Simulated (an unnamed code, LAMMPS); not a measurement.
# Which site? F in place of O in glassy 68B2O3-32K2O (mol %) (83 atoms): runs compared

Aim: make F in place of O at several sites of glassy 68B2O3-32K2O (mol %) (83 atoms), relax each, and compare their energies.

Computed with the unnamed code: Kohn-Sham DFT, revPBE, PAW (set soft_2), plane waves.

### 1. The cell as built

The cell holds 83 atoms: 26 B, 12 K and 45 O. Its edges and angles: a = 10.412 Å, b = 10.412 Å, c = 10.412 Å, α = 90.0°, β = 90.0°, γ = 90.0°. 83 atoms (26 B, 12 K, 45 O) placed at random at 2.19 g/cm³, melted at 3000 K for 20 ps at fixed volume with the Buckingham and Coulomb pair potential of Guillot and Sator (Geochim. Cosmochim. Acta 71, 1249 (2007)) with the boron terms of Wang et al. (J. Non-Cryst. Solids 498, 294 (2018)). Quenched from 3000 K to 300 K at 100 K/ps and fixed volume, held 10 ps at zero pressure, then minimised at fixed cell.

Limits known from the start: The quench rate of 100 K/ps is many orders above laboratory rates, so the cell is likely richer in defects and strain than a real sample. The network of bonds at the start is that of the classical potential that made the cell, and needn't be the one that DFT or experiment would give. Only the Γ point is sampled, in a cell whose shortest periodic width is 10 Å.

### 2. The reference run

The reference is a single point at the end of the relaxation.

Every defect cell starts from the geometry of this run and is relaxed in the fixed cell.

Its input, with most atom lines left out:

```yaml
crystal:
  lattice:
    - [10.41178, 0.0, 0.0]
    - [0.0, 10.41178, 0.0]
    - [0.0, 0.0, 10.41178]
  atoms:
    - { symbol: B, position: [0.62915, 0.03953, 0.41724] }
    - { symbol: B, position: [0.96465, 0.7123, 0.0309] }
    - { symbol: B, position: [0.65735, 0.29309, 0.18442] }
    - { symbol: B, position: [0.87012, 0.31495, 0.02227] }
    - { symbol: B, position: [0.28814, 0.69503, 0.04078] }
    - { symbol: B, position: [0.21865, 0.16164, 0.30235] }
    - { symbol: B, position: [0.12992, 0.79226, 0.87957] }
    [... atom lines 8 to 83 left out ...]
kpoints:
  mp_grid: { grid: [1, 1, 1] }
hamiltonian:
  xc: revpbe
scf:
  occupations: { method: fixed }
output:
  forces: true
  stress: true
  populations: true
  dos:
    method: { smearing: { sigma: 0.1 } }
    de: 0.1
    projected: { site_lists: { B: [B], K: [K], O: [O] } }
  eigenvalues: true
  write_density: true
  write_potential: true
  volumetric_format: npy
  elf: true
```

* free energy per atom: -581.0926 eV/atom
* r.m.s. force component: 0.00899 eV/Å
* pressure: 0.2265 GPa

Filled and empty levels are parted by 3.18 eV (at Γ alone); a semilocal functional tends to put such gaps too low. In a disordered cell it changes from sample to sample, and tail or defect levels can set it.

### 3. The runs

Each row is one run, on 4 threads of Arm Neoverse N1, shared host. The free energy is the program's total, comparable only between runs with the same functional, potentials and atoms.

| run | atoms | outcome | ionic steps, all passes | free energy (eV) | time | host memory (GiB) |
| --- | --- | --- | --- | --- | --- | --- |
| Single point at the start | 83 | converged | - | -48219.721 | 15 s | 1.2 |
| Relaxation | 83 | converged | 38 | -48230.687 | 7.2 min | 1.2 |
| Single point at the relaxed geometry | 83 | converged | - | -48230.687 | 27 s | 1.3 |
| F on a site of O, site O60 | 83 | converged | 46 | -48470.812 | 30 min | 2.3 |
| F on a site of O, site O42 | 83 | cut at the time limit | 32 | -48472.174 | 22 min | 2.3 |
| F on a site of O, site O41 | 83 | cut at the time limit | 19 | -48470.635 | 13 min | 2.1 |
| F on a site of O, site O65 | 83 | cut at the time limit | 9 | -48470.870 | 6.7 min | 2.1 |

In some runs the program notes that the exchange-correlation potential is rough where the density is thin.

The surroundings of site O42, the cheapest one, where its relaxation stopped, nearest first, numbered as they follow in the input and with coordinates relative to it.

| atom | x | y | z | distance (Å) | bonds |
| --- | --- | --- | --- | --- | --- |
| F42 | 0.05 | 0.03 | -0.11 | 0.13 | 4 |
| B10 | 1.39 | -0.74 | 0.21 | 1.59 | 4 |
| O61 | 0.98 | -1.80 | 1.09 | 2.32 | 3 |
| O82 | 2.25 | 0.27 | 0.81 | 2.40 | 3 |
| O57 | 1.83 | -1.14 | -1.15 | 2.44 | 4 |
| K33 | -1.89 | -1.10 | 1.56 | 2.69 | 7 |
| K34 | 0.53 | 1.33 | 2.45 | 2.84 | 8 |
| K38 | -0.62 | -1.92 | -2.02 | 2.85 | 4 |
| B23 | 2.67 | 1.49 | 0.35 | 3.07 | 3 |
| K30 | -1.13 | 3.33 | 0.04 | 3.52 | 4 |
| B18 | 1.12 | -2.41 | 2.34 | 3.54 | 3 |
| O63 | 2.22 | 2.63 | 1.00 | 3.58 | 3 |
| K31 | 1.56 | 0.90 | -3.10 | 3.59 | 5 |

The column of bonds counts only the pairs O-B within 1.83 Å, O-K within 3.23 Å, B-F within 1.72 Å, K-F within 3.23 Å; other neighbours, such as metal atoms beside each other in a compound, aren't counted, and periodic images can show an atom twice.

### 4. The sites compared

All these cells hold the same atoms, so their energies can be compared with no chemical potential.

| site | neighbours | mean distance (Å) | atoms within 6 Å | energy over the best site (eV) | before relaxation (eV) | gain on relaxing (eV) | moment (μB) |
| --- | --- | --- | --- | --- | --- | --- | --- |
| O42 * | K5B | 2.69 | 63 | 0.00 | 0.00 | 1.55 | - |
| O65 * | KB2 | 1.82 | 71 | 1.30 | 2.36 | 2.60 | - |
| O60 | KB2 | 1.83 | 65 | 1.36 | 3.27 | 3.45 | 1.0 |
| O41 * | K2B2 | 2.27 | 60 | 1.54 | 2.87 | 2.88 | - |

* The relaxation didn't finish, so this cell's energy would fall further, and differences against it can move either way. Neighbours are those of the relaxed host within 1.83 Å (O-B), 3.58 Å (O-K); other pairs aren't counted.

### 5. What came out

The cheapest site is O42 (6 neighbours, K5B, relaxation unfinished); the dearest, O41 (4 neighbours, K2B2, relaxation unfinished), costs 1.5 eV more. By coordination the energies over the best site are 1.30 to 1.36 eV with 3 neighbours, 1.54 eV with 4 neighbours and 0.00 eV with 6 neighbours. At O42 (largest move 1.9 Å), O60 (largest move 1.9 Å) and O41 (largest move 1.7 Å) other atoms changed place, so the end state is more than the plain defect. Relaxation gains 1.5 to 3.5 eV and leaves the best site the same.

**Limits.** Defects are neutral and interact with their images. The reference ran with fixed occupations, but 4 of the 4 defect cells with fermi-dirac smearing of 0.025 eV, spin polarised. In a disordered cell the relaxation can also rearrange atoms far from the site. In the spin-polarised runs the search for a state of lower energy was switched off. Only 4 of the 45 O sites were tried; unless symmetry makes the others alike to these, a cheaper one may exist. A local or semilocal functional tends to spread out the unpaired spin of such defects.

The DFT runs together took 79 min of wall time.

[Logs are printed without paths, hosts, clocks, repeated set-up lines and the standing remarks that a program may print on its own settings, such as how far it seeks lower states.]

[Hosts, paths, dates, database ids (printed as entryN), source tags and the programs' standing remarks are cut or masked in the printed files.]
